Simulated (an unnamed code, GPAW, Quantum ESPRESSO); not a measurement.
# The valence band of MgTe as photoemission sees it, part 4 of 8

What would valence photoemission of MgTe look like, and what sets its shape?

unnamed code, Quantum ESPRESSO 7.5 and GPAW 26.7.0; DFT, PBE, plane-wave PAW, default files, scalar-relativistic (the session's first sound run).

So far. Step 4 (With LDA): At this level the gap is 2.32 eV on the path. Step 6 (Quantum ESPRESSO: self-consistent run): At this level the gap is 2.56 eV on the k-mesh of the self-consistent run, which can miss the band edges.

### Step 7. Quantum ESPRESSO: denser mesh

Level of this step: DFT, PBE, plane waves, ultrasoft GBRV pseudopotentials, scalar-relativistic (Quantum ESPRESSO).

The levels for the density of states are solved on the fixed potential, without another SCF cycle.

Input file nscf.in:

```
&control
  calculation = 'nscf'
  prefix = 'pes'
  outdir = './tmp'
  pseudo_dir = './pp'
  verbosity = 'high'
/
&system
  ibrav = 0
  nat = 4
  ntyp = 2
  ecutwfc = 40.0
  ecutrho = 200.0
  occupations = 'smearing'
  nbnd = 28
  smearing = 'fd'
  degauss = 0.00147
/
&electrons
  conv_thr = 4e-09
  mixing_beta = 0.5
  electron_maxstep = 120
  diago_full_acc = .true.
/
ATOMIC_SPECIES
Te 127.6000 te_pbe_v1.uspp.F.UPF
Mg 24.3050 mg_pbe_v1.4.uspp.F.UPF
CELL_PARAMETERS angstrom
 4.520000000 0.000000000 0.000000000
 -2.260000000 3.914434825 0.000000000
 0.000000000 0.000000000 7.330000000
ATOMIC_POSITIONS crystal
Te 0.666666667 0.333333333 0.885000000
Te 0.333333333 0.666666667 0.385000000
Mg 0.666666667 0.333333333 0.500000000
Mg 0.333333333 0.666666667 0.000000000
K_POINTS automatic
12 12 6 0 0 0
```

On the command line:

```console
$ OMP_NUM_THREADS=1 mpirun -n 2 pw.x -nk 2 -in nscf.in > nscf.out
```

The log of the run:

```text
[banner, memory and clock lines left out]
Program PWSCF v.7.5 starts

          URL

     Atomic positions and unit cell read from directory:
     ./tmp/pes.save/

     Message from routine setup:
     using ibrav=0 with symmetry is DISCOURAGED, use correct ibrav instead

     G-vector sticks info

     bravais-lattice index     =            0
     lattice parameter (alat)  =       8.5416  a.u.
     unit-cell volume          =     875.2015 (a.u.)^3
     number of atoms/cell      =            4
     number of atomic types    =            2
     number of electrons       =        32.00
     number of Kohn-Sham states=           28
     kinetic-energy cutoff     =      40.0000  Ry
     charge density cutoff     =     200.0000  Ry
     Exchange-correlation=  SLA  PW   PBX  PBC
                           (   1   4   3   4   0   0   0)

     celldm(1)=   8.541562  celldm(2)=   0.000000  celldm(3)=   0.000000
     celldm(4)=   0.000000  celldm(5)=   0.000000  celldm(6)=   0.000000

     crystal axes: (cart. coord. in units of alat)
               a(1) = (   1.000000   0.000000   0.000000 )
               a(2) = (  -0.500000   0.866025   0.000000 )
               a(3) = (   0.000000   0.000000   1.621681 )

     reciprocal axes: (cart. coord. in units 2 pi/alat)
               b(1) = (  1.000000  0.577350 -0.000000 )
               b(2) = (  0.000000  1.154701  0.000000 )
               b(3) = (  0.000000 -0.000000  0.616644 )

     PseudoPot. # 1 for Te read from file:
     ./pp/te_pbe_v1.uspp.F.UPF
     Pseudo is Ultrasoft + core correction, Zval =  6.0
     Generated by new atomic code, or converted to UPF format
     Using radial grid of  891 points,  5 beta functions with:
                l(1) =   0
                l(2) =   0
                l(3) =   1
                l(4) =   1
                l(5) =   2
     Q(r) pseudized with  6 coefficients,  rinner =    1.800   1.800   1.800
                                                       1.800   1.800

     PseudoPot. # 2 for Mg read from file:
     ./pp/mg_pbe_v1.4.uspp.F.UPF
     Pseudo is Ultrasoft, Zval = 10.0
     Generated by new atomic code, or converted to UPF format
     Using radial grid of  821 points,  7 beta functions with:
                l(1) =   0
                l(2) =   0
                l(3) =   0
                l(4) =   1
                l(5) =   1
                l(6) =   2
                l(7) =   2
     Q(r) pseudized with  8 coefficients,  rinner =    1.200   1.200   1.200
                                                       1.200   1.200

     atomic species   valence    mass     pseudopotential
     Te                6.00   127.60000     Te( 1.00)
     Mg               10.00    24.30500     Mg( 1.00)

     12 Sym. Ops. (no inversion) found ( 6 have fractional translation)

                                    s                        frac. trans.

      isym =  1     identity

 cryst.   s( 1) = (     1          0          0      )
                  (     0          1          0      )
                  (     0          0          1      )

 cart.    s( 1) = (  1.0000000  0.0000000  0.0000000 )
                  (  0.0000000  1.0000000  0.0000000 )
                  (  0.0000000  0.0000000  1.0000000 )

      isym =  2     180 deg rotation - cart. axis [0,0,1]

 cryst.   s( 2) = (    -1          0          0      )    f =(  0.0000000 )
                  (     0         -1          0      )       (  0.0000000 )
                  (     0          0          1      )       ( -0.5000000 )

 cart.    s( 2) = ( -1.0000000  0.0000000  0.0000000 )    f =(  0.0000000 )
                  (  0.0000000 -1.0000000  0.0000000 )       (  0.0000000 )
                  (  0.0000000  0.0000000  1.0000000 )       ( -0.8108407 )

      isym =  3      60 deg rotation - cryst. axis [0,0,1]

 cryst.   s( 3) = (     1          1          0      )    f =( -0.0000000 )
                  (    -1          0          0      )       (  0.0000000 )
                  (     0          0          1      )       ( -0.5000000 )

 cart.    s( 3) = (  0.5000000 -0.8660254  0.0000000 )    f =( -0.0000000 )
                  (  0.8660254  0.5000000  0.0000000 )       (  0.0000000 )
                  (  0.0000000  0.0000000  1.0000000 )       ( -0.8108407 )

      isym =  4      60 deg rotation - cryst. axis [0,0,-1]

 cryst.   s( 4) = (     0         -1          0      )    f =( -0.0000000 )
                  (     1          1          0      )       (  0.0000000 )
                  (     0          0          1      )       ( -0.5000000 )

 cart.    s( 4) = (  0.5000000  0.8660254  0.0000000 )    f =( -0.0000000 )
                  ( -0.8660254  0.5000000  0.0000000 )       (  0.0000000 )
                  (  0.0000000  0.0000000  1.0000000 )       ( -0.8108407 )

      isym =  5     120 deg rotation - cryst. axis [0,0,1]

 cryst.   s( 5) = (     0          1          0      )
                  (    -1         -1          0      )
                  (     0          0          1      )

 cart.    s( 5) = ( -0.5000000 -0.8660254  0.0000000 )
                  (  0.8660254 -0.5000000  0.0000000 )
                  (  0.0000000  0.0000000  1.0000000 )

      isym =  6     120 deg rotation - cryst. axis [0,0,-1]

 cryst.   s( 6) = (    -1         -1          0      )
                  (     1          0          0      )
                  (     0          0          1      )

 cart.    s( 6) = ( -0.5000000  0.8660254  0.0000000 )
                  ( -0.8660254 -0.5000000  0.0000000 )
                  (  0.0000000  0.0000000  1.0000000 )

      isym =  7     inv. 180 deg rotation - cart. axis [0,1,0]

 cryst.   s( 7) = (     1          0          0      )    f =( -0.0000000 )
                  (    -1         -1          0      )       (  0.0000000 )
                  (     0          0          1      )       ( -0.5000000 )

 cart.    s( 7) = (  1.0000000  0.0000000  0.0000000 )    f =( -0.0000000 )
                  (  0.0000000 -1.0000000  0.0000000 )       (  0.0000000 )
                  (  0.0000000  0.0000000  1.0000000 )       ( -0.8108407 )

      isym =  8     inv. 180 deg rotation - cart. axis [1,0,0]

 cryst.   s( 8) = (    -1          0          0      )
                  (     1          1          0      )
                  (     0          0          1      )

 cart.    s( 8) = ( -1.0000000  0.0000000  0.0000000 )
                  (  0.0000000  1.0000000  0.0000000 )
                  (  0.0000000  0.0000000  1.0000000 )

      isym =  9     inv. 180 deg rotation - cryst. axis [1,-1,0]

 cryst.   s( 9) = (     0          1          0      )    f =( -0.0000000 )
                  (     1          0          0      )       (  0.0000000 )
[...]
k = 0.0000 0.0000 0.0000 (  3753 PWs)   bands (ev):

   -71.8358 -71.8358 -38.6094 -38.6088 -38.6046 -38.6046 -38.6045 -38.6045
    -7.1434  -6.4878  -0.0958   2.6568   2.6568   3.1597   3.1597   3.3131
     5.8695   6.1919   8.4754   8.4754   8.8914   9.4471   9.4471  10.4963
    10.4963  11.5851  11.6687  12.4343

     occupation numbers
     1.0000   1.0000   1.0000   1.0000   1.0000   1.0000   1.0000   1.0000
     1.0000   1.0000   1.0000   1.0000   1.0000   1.0000   1.0000   1.0000
     0.0000   0.0000   0.0000   0.0000   0.0000   0.0000   0.0000   0.0000
     0.0000   0.0000   0.0000   0.0000

          k = 0.0000 0.0000 0.1028 (  3742 PWs)   bands (ev):

   -71.8358 -71.8358 -38.6094 -38.6089 -38.6045 -38.6045 -38.6045 -38.6045
    -7.1061  -6.5403   0.0662   2.6872   2.6872   2.8833   3.1223   3.1223
     6.2603   6.2675   8.4795   8.4795   8.7523   9.2996   9.2996  10.7351
    10.7351  11.2170  11.6326  12.7149

     occupation numbers
     1.0000   1.0000   1.0000   1.0000   1.0000   1.0000   1.0000   1.0000
     1.0000   1.0000   1.0000   1.0000   1.0000   1.0000   1.0000   1.0000
     0.0000   0.0000   0.0000   0.0000   0.0000   0.0000   0.0000   0.0000
     0.0000   0.0000   0.0000   0.0000

          k = 0.0000 0.0000 0.2055 (  3742 PWs)   bands (ev):

   -71.8358 -71.8358 -38.6093 -38.6090 -38.6045 -38.6045 -38.6045 -38.6045
    -7.0003  -6.6759   0.5257   2.0520   2.7725   2.7725   3.0232   3.0232
     6.4781   6.7754   8.5404   8.5404   8.7402   8.9949   8.9949  10.3315
    11.3819  11.3819  11.8951  13.0784

     occupation numbers
     1.0000   1.0000   1.0000   1.0000   1.0000   1.0000   1.0000   1.0000
[...]
0.0000   0.0000   0.0000   0.0000

          k = 0.0000 0.0000-0.3083 (  3748 PWs)   bands (ev):

[...]
12.3085  12.3085  12.3085  12.3085

     occupation numbers
[...]
0.0000   0.0000   0.0000   0.0000

          k = 0.0000 0.0962 0.0000 (  3759 PWs)   bands (ev):

[...]
10.3520  11.2322  12.1094  12.7263

     occupation numbers
[...]
0.0000   0.0000   0.0000   0.0000

          k = 0.0000 0.0962 0.1028 (  3750 PWs)   bands (ev):

[...]
10.5953  11.0883  12.1168  12.8533

     occupation numbers
[...]
0.0000   0.0000   0.0000   0.0000

          k = 0.0000 0.0962 0.2055 (  3749 PWs)   bands (ev):

[...]
11.1609  11.2445  12.3691  12.8092

     occupation numbers
[...]
0.0000   0.0000   0.0000   0.0000

          k = 0.0000 0.0962-0.3083 (  3730 PWs)   bands (ev):

[...]
12.0052  12.0052  12.1767  12.1767

     occupation numbers
[...]
0.0000   0.0000   0.0000   0.0000

          k = 0.0000 0.1925 0.0000 (  3761 PWs)   bands (ev):

[...]
occupation numbers
[...]
k = 0.0000 0.1925 0.1028 (  3746 PWs)   bands (ev):

[...]
occupation numbers
[...]
k = 0.0000 0.1925 0.2055 (  3749 PWs)   bands (ev):

[...]
occupation numbers
[...]
k = 0.0000 0.1925-0.3083 (  3734 PWs)   bands (ev):

[...]
occupation numbers
[...]
k = 0.0000 0.2887 0.0000 (  3737 PWs)   bands (ev):

[...]
occupation numbers
[...]
k = 0.0000 0.2887 0.1028 (  3748 PWs)   bands (ev):

[...]
occupation numbers
[...]
k = 0.0000 0.2887 0.2055 (  3744 PWs)   bands (ev):

[...]
occupation numbers
[...]
k = 0.0000 0.2887-0.3083 (  3754 PWs)   bands (ev):

[...]
occupation numbers
[...]
k = 0.0000 0.3849 0.0000 (  3737 PWs)   bands (ev):

[...]
k = 0.0000 0.3849 0.1028 (  3745 PWs)   bands (ev):

[...]
k = 0.0000 0.3849 0.2055 (  3736 PWs)   bands (ev):

[...]
k = 0.0000 0.3849-0.3083 (  3740 PWs)   bands (ev):

[...]
k = 0.0000 0.4811 0.0000 (  3717 PWs)   bands (ev):

[...]
k = 0.0000 0.4811-0.3083 (  3752 PWs)   bands (ev):

[...]
k = 0.0000-0.5774 0.0000 (  3738 PWs)   bands (ev):

[...]
k = 0.0000-0.5774 0.1028 (  3726 PWs)   bands (ev):

[...]
k = 0.0000-0.5774 0.2055 (  3738 PWs)   bands (ev):

[...]
k = 0.0000-0.5774-0.3083 (  3752 PWs)   bands (ev):

[...]
k = 0.0833 0.1443-0.3083 (  3738 PWs)   bands (ev):

[...]
k = 0.0833 0.2406-0.3083 (  3758 PWs)   bands (ev):

[...]
k = 0.0833 0.3368-0.3083 (  3744 PWs)   bands (ev):

[...]
k = 0.0833 0.4330-0.3083 (  3744 PWs)   bands (ev):

[...]
k = 0.0833 0.5292-0.3083 (  3744 PWs)   bands (ev):

[...]
k = 0.1667 0.2887-0.3083 (  3744 PWs)   bands (ev):

[...]
k = 0.1667 0.3849-0.3083 (  3730 PWs)   bands (ev):

[...]
k = 0.1667 0.4811-0.3083 (  3740 PWs)   bands (ev):

[...]
k = 0.1667 0.5774-0.3083 (  3738 PWs)   bands (ev):

[...]
k = 0.2500 0.4330 0.1028 (  3743 PWs)   bands (ev):

[...]
k = 0.2500 0.4330 0.2055 (  3741 PWs)   bands (ev):

[...]
k = 0.2500 0.4330-0.3083 (  3738 PWs)   bands (ev):

[...]
k = 0.2500 0.5292 0.0000 (  3721 PWs)   bands (ev):

[...]
occupation numbers
[...]
k = 0.2500 0.5292 0.1028 (  3719 PWs)   bands (ev):

[...]
occupation numbers
[...]
k = 0.2500 0.5292 0.2055 (  3725 PWs)   bands (ev):

[...]
occupation numbers
[...]
k = 0.2500 0.5292-0.3083 (  3730 PWs)   bands (ev):

[...]
occupation numbers
[...]
k = 0.3333 0.5774 0.0000 (  3744 PWs)   bands (ev):

[...]
11.1124  11.9772  11.9772  13.0779

     occupation numbers
[...]
0.0000   0.0000   0.0000   0.0000

          k = 0.3333 0.5774 0.1028 (  3729 PWs)   bands (ev):

[...]
11.3070  11.8936  12.1356  12.1356

     occupation numbers
[...]
0.0000   0.0000   0.0000   0.0000

          k = 0.3333 0.5774 0.2055 (  3714 PWs)   bands (ev):

[...]
11.3643  11.3643  13.2825  13.2825

     occupation numbers
[...]
1.0000   1.0000   1.0000   1.0000   1.0000   1.0000   1.0000   1.0000
     0.0000   0.0000   0.0000   0.0000   0.0000   0.0000   0.0000   0.0000
     0.0000   0.0000   0.0000   0.0000

          k = 0.3333 0.5774-0.3083 (  3726 PWs)   bands (ev):

   -71.8358 -71.8358 -38.6091 -38.6091 -38.6049 -38.6049 -38.6048 -38.6048
    -6.3239  -6.3239   0.1329   0.1329   1.1455   1.1455   2.6210   2.6210
     7.1364   7.1364   8.4139   8.4139   9.9261   9.9261  10.5844  10.5844
    11.2836  11.2836  14.3555  14.3555

     occupation numbers
     1.0000   1.0000   1.0000   1.0000   1.0000   1.0000   1.0000   1.0000
     1.0000   1.0000   1.0000   1.0000   1.0000   1.0000   1.0000   1.0000
     0.0000   0.0000   0.0000   0.0000   0.0000   0.0000   0.0000   0.0000
     0.0000   0.0000   0.0000   0.0000

     the Fermi energy is     3.7316 ev
     (compare with:     3.7316 eV, computed in scf)

     XML data file, pseudopotentials, collected wavefunctions

```

(Part 4 of 8 ends here.)

[Logs are printed without paths, hosts, clocks, repeated set-up lines and the standing remarks that a program may print on its own settings, such as how far it seeks lower states.]

[Hosts, paths, dates, database ids (printed as entryN), source tags and the programs' standing remarks are cut or masked in the printed files.]

[Maps of the electrostatic potential energy from the unnamed code leave out the sawtooth potential of an applied field or a dipole correction, so their vacuum need not be flat; work functions include it.]

[Peak lists hold at most the 14 tallest peaks of each spectrum; further lines can be left out.]
